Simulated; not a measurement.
**ZrO2 (P2_1/c): V_O (site 2), q = +2**

Wanted: the geometry of V_O (site 2) at charge +2 in ZrO2 (P2_1/c), and the states that it brings. We take a cell of 96 host atoms with 1 O taken out.

Calculated with an electronic-structure code; plane-wave PAW DFT, r2SCAN and PBEsol; relaxation and single points of a defect supercell at fixed charge in a uniform background.

Report form: the programs' logs are mostly left out.

## Step 1: Set-up

The cell holds 95 atoms: 32 Zr and 63 O. Cell: a = 10.304 Å, b = 10.454 Å, c = 10.658 Å, α = 90.0°, β = 99.4°, γ = 90.0°. It derives from ZrO2 (space group P2_1/c). Nearest the centre at fractional (0.725, 0.371, 0.489): Zr51 at 2.15 Å, Zr49 at 2.17 Å, Zr61 at 2.26 Å, Zr87 at 2.27 Å, O71 at 2.55 Å, O66 at 2.59 Å, O67 at 2.67 Å, O56 at 2.67 Å. The cell carries charge +2.

The host's dielectric constants go in as inputs: principal values (4.99, 5.46, 5.48) for the electrons alone, principal values (17.55, 22.75, 24.92) with the ions, computed on the host (DFPT, PBEsol, on the r2SCAN cell), and a cell off the functional's own equilibrium shifts the ionic part.

The cell's shortest repeat is 10.3 Å.

## Step 2: Relaxation, r2SCAN

Each atom starts 0.05 Å or so off its site in a random direction. Forces are taken at one point at (¼, ¼, ¼). The cell holds 2 electrons fewer than the neutral one, with a uniform background that keeps it neutral on the whole.

qp2.relax/input.yaml

```yaml
crystal:
  lattice:
    - [10.30448712, 0.0, 0.00352834]
    - [0.0, 10.45403705, 0.0]
    - [-1.74354127, 0.0, 10.51483505]
  atoms:
    - { symbol: Zr, position: [0.36192815, 0.47894413, 0.39512011] }
    - { symbol: Zr, position: [0.36192815, 0.27105587, 0.14512011] }
    - { symbol: Zr, position: [0.13807185, 0.22894413, 0.35487989] }
[... 1 atom line left out ...]
    - { symbol: O, position: [0.0346024, 0.08315554, 0.42201239] }
[... 4 atom lines left out ...]
    - { symbol: O, position: [0.22480158, 0.37131398, 0.48895345] }
    - { symbol: O, position: [0.4653976, 0.33315554, 0.32798761] }
    - { symbol: O, position: [0.4653976, 0.41684446, 0.07798761] }
[... 1 atom line left out ...]
    - { symbol: Zr, position: [0.36192815, 0.27105587, 0.64512011] }
[... 3 atom lines left out ...]
    - { symbol: O, position: [0.0346024, 0.16684446, 0.67201239] }
    - { symbol: O, position: [0.27519842, 0.12868602, 0.51104655] }
[... 3 atom lines left out ...]
    - { symbol: O, position: [0.4653976, 0.33315554, 0.82798761] }
    - { symbol: O, position: [0.4653976, 0.41684446, 0.57798761] }
[... 4 atom lines left out ...]
    - { symbol: O, position: [0.0346024, 0.58315554, 0.42201239] }
[... 10 atom lines left out ...]
    - { symbol: Zr, position: [0.13807185, 0.52105587, 0.60487989] }
[... 1 atom line left out ...]
    - { symbol: O, position: [0.0346024, 0.66684446, 0.67201239] }
[... 6 atom lines left out ...]
    - { symbol: Zr, position: [0.86192815, 0.47894413, 0.39512011] }
    - { symbol: Zr, position: [0.86192815, 0.27105587, 0.14512011] }
    - { symbol: Zr, position: [0.63807185, 0.22894413, 0.35487989] }
[... 1 atom line left out ...]
    - { symbol: O, position: [0.5346024, 0.08315554, 0.42201239] }
    - { symbol: O, position: [0.5346024, 0.16684446, 0.17201239] }
[... 1 atom line left out ...]
    - { symbol: O, position: [0.72480158, 0.37868602, 0.23895345] }
    - { symbol: O, position: [0.77519842, 0.12131398, 0.26104655] }
    - { symbol: O, position: [0.9653976, 0.33315554, 0.32798761] }
[... 1 atom line left out ...]
    - { symbol: Zr, position: [0.86192815, 0.47894413, 0.89512011] }
    - { symbol: Zr, position: [0.86192815, 0.27105587, 0.64512011] }
    - { symbol: Zr, position: [0.63807185, 0.22894413, 0.85487989] }
    - { symbol: Zr, position: [0.63807185, 0.02105587, 0.60487989] }
[... 1 atom line left out ...]
    - { symbol: O, position: [0.5346024, 0.16684446, 0.67201239] }
    - { symbol: O, position: [0.77519842, 0.12868602, 0.51104655] }
    - { symbol: O, position: [0.72480158, 0.37868602, 0.73895345] }
    - { symbol: O, position: [0.77519842, 0.12131398, 0.76104655] }
[... 1 atom line left out ...]
    - { symbol: O, position: [0.9653976, 0.33315554, 0.82798761] }
    - { symbol: O, position: [0.9653976, 0.41684446, 0.57798761] }
    - { symbol: Zr, position: [0.86192815, 0.97894413, 0.39512011] }
[... 1 atom line left out ...]
    - { symbol: Zr, position: [0.63807185, 0.72894413, 0.35487989] }
    - { symbol: Zr, position: [0.63807185, 0.52105587, 0.10487989] }
    - { symbol: O, position: [0.5346024, 0.58315554, 0.42201239] }
    - { symbol: O, position: [0.5346024, 0.66684446, 0.17201239] }
[... 2 atom lines left out ...]
    - { symbol: O, position: [0.77519842, 0.62131398, 0.26104655] }
    - { symbol: O, position: [0.72480158, 0.87131398, 0.48895345] }
[... 3 atom lines left out ...]
    - { symbol: Zr, position: [0.86192815, 0.77105587, 0.64512011] }
[... 1 atom line left out ...]
    - { symbol: Zr, position: [0.63807185, 0.52105587, 0.60487989] }
[... 1 atom line left out ...]
    - { symbol: O, position: [0.5346024, 0.66684446, 0.67201239] }
    - { symbol: O, position: [0.77519842, 0.62868602, 0.51104655] }
[... 1 atom line left out ...]
    - { symbol: O, position: [0.77519842, 0.62131398, 0.76104655] }
[... 2 atom lines left out ...]
    - { symbol: O, position: [0.9653976, 0.91684446, 0.57798761] }
  host:
    repeats: [2, 2, 2]
    atoms:
      - { symbol: Zr, position: [0.7238563, 0.95788826, 0.79024022] }
      - { symbol: Zr, position: [0.7238563, 0.54211174, 0.29024022] }
      # ... 10 more atoms of the perfect host
total_charge: 2
basis:
  ecutwfc: 500
  xc_grid: 2
hamiltonian:
  xc: r2scan
  pseudopotentials: { kind: paw, paw: { folder: soft_1 } }
kpoints:
  mp_grid: { grid: [1, 1, 1], shift: [0.25, 0.25, 0.25] }
scf:
  occupations: { method: fixed }
  max_iter: 100
output:
  forces: true
  charged_corrections:
    epsilon: [[5.41, 0.0, 0.17], [0.0, 5.46, 0.0], [0.17, 0.0, 5.06]]
    static_epsilon: [[24.57, 0.0, 1.56], [0.0, 22.75, 0.0], [1.56, 0.0, 17.9]]
    defect_position: [0.724802, 0.371314, 0.488953]
relax:
  f_tol: 0.02
  max_steps: 80
  random_displacement: { amplitude: 0.05, seed: 2185 }
checkpoint:
  write: "../qp2.relax.run"
  compress: false
  write_wavefunctions: true
  write_every: 100000
```

Command:

```console
dft run input.yaml --threads 8 --pin off --max-ram 15073MiB --backend cpu --events-out ev --progress --plain --runs-dir out
```

Elapsed: 2.1 min, on 8 threads of Arm Neoverse V2, shared host; peak memory 4.2 GiB.

Relaxation path:

```csv
step,energy less that of the first step (eV),largest force component (eV/Å)
1,0.0000,3.6324
2,-4.1986,0.8849
3,-4.8000,0.2004
4,-4.8334,0.0446
5,-4.8347,0.0157
```

The atoms that moved most (Å, from the sites as typed, ahead of the random displacement, the mean shift of all atoms taken out):

```csv
atom,dx,dy,dz,length
O66,-0.113,0.328,-0.040,0.349
O71,-0.242,-0.007,-0.107,0.264
Zr51,-0.073,-0.106,-0.159,0.204
Zr49,0.149,0.094,-0.082,0.194
Zr61,0.083,-0.077,0.140,0.180
Zr87,-0.090,0.112,0.072,0.160
O56,-0.028,-0.006,0.147,0.149
O67,0.024,0.008,-0.112,0.115
```

The largest force component ends at 0.0157 eV/Å, within the tolerance of 0.02 eV/Å. The energy fell by 4.83 eV, counted from the randomly displaced start.

The atoms nearest to the centre after the run:

```csv
atom,distance (Å)
O66,2.249
O71,2.292
Zr51,2.352
Zr49,2.367
Zr87,2.425
Zr61,2.440
O56,2.515
O67,2.553
```

## Step 3: Levels and charges at this geometry

Defect states can disperse in a cell of this size, so the energy is taken again at a 2×2×2 shifted mesh, on the relaxed structure. This run also reports how far each state near the gap is spread.

The sampling is now a 2×2×2 shifted mesh.

qp2.point/input.yaml

```yaml
crystal:
  checkpoint: "../qp2.relax.run"
  host: checkpoint
total_charge: 2
basis:
  ecutwfc: 500
  xc_grid: 2
hamiltonian:
  xc: r2scan
  pseudopotentials: { kind: paw, paw: { folder: soft_1 } }
kpoints:
  mp_grid: { grid: [2, 2, 2], shift: [0.5, 0.5, 0.5] }
scf:
  occupations: { method: fermi_dirac, width: 0.01 }
  max_iter: 100
output:
  forces: true
  eigenvalues: true
  charged_corrections:
    epsilon: [[5.41, 0.0, 0.17], [0.0, 5.46, 0.0], [0.17, 0.0, 5.06]]
    static_epsilon: [[24.57, 0.0, 1.56], [0.0, 22.75, 0.0], [1.56, 0.0, 17.9]]
    defect_position: [0.724802, 0.371314, 0.488953]
  eigenstates: { localisation: true }
  populations: true
  band_densities: [{ bands: [v1, v1] }, { bands: [c1, c1] }]
  write_density: true
  write_potential: true
  volumetric_format: npy
checkpoint:
  read: "../qp2.relax.run"
  write: "../qp2.point.run"
  compress: false
  write_wavefunctions: false
  write_every: 100000
```

Elapsed: 2 min, on 8 threads; peak memory 11 GiB; 16 min of CPU time.

Under r2SCAN at a 2×2×2 shifted mesh the largest force component on this structure is 0.02 eV/Å.

States next to the filling edge at the first k-point, on the run's own zero (eigenstates.tsv). The participation number counts the atoms that a state is spread over, of 95; bands count from 0.

```csv
spin,band,energy (eV),occupation,participation,largest share on,share
both,374,9.503,2.00,43.7,O65,0.06
both,375,9.537,2.00,46.9,O58,0.04
both,376,9.609,2.00,56.8,O35,0.04
both,377,9.646,2.00,42.8,O58,0.04
both,378,9.806,2.00,22.1,O59,0.08
both,379,9.853,2.00,23.8,O47,0.06
both,380,13.567,0.00,12.0,Zr49,0.17
both,381,14.238,0.00,60.9,Zr85,0.03
both,382,14.342,0.00,55.5,Zr50,0.04
both,383,14.444,0.00,48.7,Zr40,0.07
both,384,14.533,0.00,53.9,Zr40,0.05
```

Under r2SCAN at the first k-point of a 2×2×2 shifted mesh, the highest filled state is spread over 24 of 95 atoms, and the lowest empty one, 3.71 eV above it, is spread over 12 of 95 atoms.

Löwdin populations of the atoms near the centre, and their excess over far atoms of the same element, which can also hold differences between inequivalent host sites (the log counts sites from 0):

```csv
atom,distance from the centre (Å),electrons,excess
O66,2.25,6.783,0.064
O71,2.29,6.728,0.009
Zr51,2.35,10.468,0.042
Zr49,2.37,10.456,0.030
Zr87,2.43,10.466,0.040
Zr61,2.44,10.460,0.034
O56,2.51,6.786,0.067
O67,2.55,6.776,0.057
```

Smooth density of the highest filled band in the ac plane at fractional y = 0.371, through the centre, with atoms of O within 0.45 Å of it.

Ten steps, logarithmic in the rise over the least value, from '_' (0.00 Å⁻³) to '@' (0.10 Å⁻³), each cell a mean:
```
__________::--::..____....::::..________::--::____________
________________________....______________....____________
..__________________..::----::::..____________________....
--..________________..::--**%%**--..__________________..==
==..__________..______..++@@@@##==..________________..--++
::________..::--..____::++##**==::______::::::______..::::
__________::--::..____..::--::..______..----::____________
__________....__________________________......____________
______________________..::::::::..________________________
..____________________..::++##++--..__________________::::
..____________..________==%%@@**--..________________::====
..________..::--::____..==****==::..________________::--::
__________::::::..______..::::..__________________________
__________..______________________________________________
______________________..::::::....__________________......
--::__________________..::++##++--..________________....--
++::____________________==%%@@**--..____....__________--**
::..______..::--::____..==****==::____..----::..______::--
__________::----..______..::::..________..--::____________
________________________....______________________________
____________________..::::::::::..______________________..
--..__________________..::**##++--..__________________::==
==::__________..______..++%%@@**--..____....________..==++
::..______..::--::____::==****==::______----..______..::--
```
Columns run along a (10.3 Å), rows up along c (10.7 Å). Atoms in or near the plane, at fractional coordinates: O at (0.23, 0.24), O at (0.22, 0.49), O at (0.47, 0.33), O at (0.47, 0.08), O at (0.22, 0.74), O at (0.23, 0.99), O at (0.47, 0.83), O at (0.47, 0.58), O at (0.72, 0.25), O at (0.97, 0.32), O at (0.73, 0.73), O at (0.72, 0.99), O at (0.97, 0.83).

Smooth density of the lowest empty band in the ac plane at fractional y = 0.371, through the centre, with atoms of O within 0.45 Å of it.

Values in units of 1e-2 Å⁻³, 13 rows by 16 columns, each cell a mean:
```
0.0 0.0 0.0 0.0 0.0 0.0 0.0 0.0 0.0 0.0 0.0 0.2 0.0 0.0 0.0 0.0
0.0 0.0 0.0 0.0 0.0 0.0 0.0 0.0 0.0 0.0 0.0 0.1 0.1 0.0 0.0 0.2
0.0 0.0 0.0 0.0 0.0 0.0 0.0 0.0 0.0 0.0 0.1 0.8 0.5 0.0 0.0 0.1
0.0 0.0 0.0 0.2 0.0 0.0 0.0 0.0 0.0 0.0 0.1 2.2 0.6 0.2 0.4 0.1
0.3 0.2 0.0 0.0 0.0 0.1 0.1 0.0 0.0 0.0 0.2 0.7 0.8 0.3 0.7 0.3
0.6 0.3 0.0 0.0 0.0 0.0 0.0 0.6 0.2 0.8 3.1 5.1 5.0 1.5 2.4 1.0
0.1 0.0 0.0 0.1 0.0 0.0 0.1 0.2 0.2 2.4 6.8 9.8 8.5 3.5 0.4 0.1
0.0 0.0 0.0 0.0 0.0 0.0 0.1 0.3 0.2 2.3 6.6 8.4 7.0 3.2 0.3 0.0
0.0 0.0 0.0 0.0 0.0 0.1 0.1 0.8 0.2 0.6 1.5 1.6 0.9 0.2 0.1 0.1
0.0 0.0 0.0 0.2 0.3 0.0 0.1 0.1 0.0 0.0 0.3 4.4 1.3 0.1 0.0 0.0
0.0 0.0 0.0 0.0 0.1 0.0 0.0 0.0 0.0 0.0 0.1 1.7 1.3 0.4 0.0 0.0
0.0 0.0 0.0 0.0 0.0 0.0 0.0 0.0 0.0 0.0 0.1 0.3 0.3 0.1 0.0 0.0
0.0 0.0 0.0 0.0 0.0 0.0 0.0 0.0 0.0 0.0 0.0 0.2 0.1 0.0 0.0 0.0
```
Columns run along a (10.3 Å), rows up along c (10.7 Å). Atoms in or near the plane, at fractional coordinates: O at (0.23, 0.24), O at (0.22, 0.49), O at (0.47, 0.33), O at (0.47, 0.08), O at (0.22, 0.74), O at (0.23, 0.99), O at (0.47, 0.83), O at (0.47, 0.58), O at (0.72, 0.25), O at (0.97, 0.32), O at (0.73, 0.73), O at (0.72, 0.99), O at (0.97, 0.83).

Valence density in the ac plane at fractional y = 0.371, through the centre, with atoms of O within 0.45 Å of it. It is the smooth field of the valence electrons, not physical close to the nuclei.

Ten even steps from '_' (0.0 e/Å³) to '@' (6.8 e/Å³), each cell a mean:
```
__________==%%**::____________________::##%%==..__________
__________..::..______________________..::::..____________
..________________________....________________________..::
--______________________::++==..____________________..--++
..________..::::..______::==--..__________....______..----
__________--%%**::________..__________..==**==..__________
________..==@@**::____________________::##@@++..__________
__________..::..______________________..----..____________
__________________________....________________________..__
________________________::==--..____________________::--::
____________::::..______::----..____________________::==::
__________--%%##::________..________________________....__
________..==%%**::________________________________________
__________..::..__________________________________________
..________________________....________________________....
--______________________::====..____________________..--++
::__________::::..______::==--..________::--::______..--++
__________--%%##::________..__________::##@@++..______....
__________==%%**::____________________..++**--____________
__________..::..________________________....______________
__________________________....________________________....
..______________________::==--..____________________..----
..__________::::..______::----..________..::..______..::::
__________--%%##::________..__________..**%%++..__________
```
Columns run along a (10.3 Å), rows up along c (10.7 Å). Atoms in or near the plane, at fractional coordinates: O at (0.23, 0.24), O at (0.22, 0.49), O at (0.47, 0.33), O at (0.47, 0.08), O at (0.22, 0.74), O at (0.23, 0.99), O at (0.47, 0.83), O at (0.47, 0.58), O at (0.72, 0.25), O at (0.97, 0.32), O at (0.73, 0.73), O at (0.72, 0.99), O at (0.97, 0.83).

(Part 1 of 2 ends here.)

[Logs are printed without paths, hosts, clocks, repeated set-up lines and the standing remarks that a program may print on its own settings, such as how far it seeks lower states.]

[Hosts, paths, dates, database ids (printed as entryN), source tags and the programs' standing remarks are cut or masked in the printed files.]

[A defect's name tells the site on which it was built; relaxed atoms can leave that site.]

[For some hosts the program warned that the k-mesh of the response run may be too coarse for force constants and the static dielectric constant; such warnings are not shown here.]
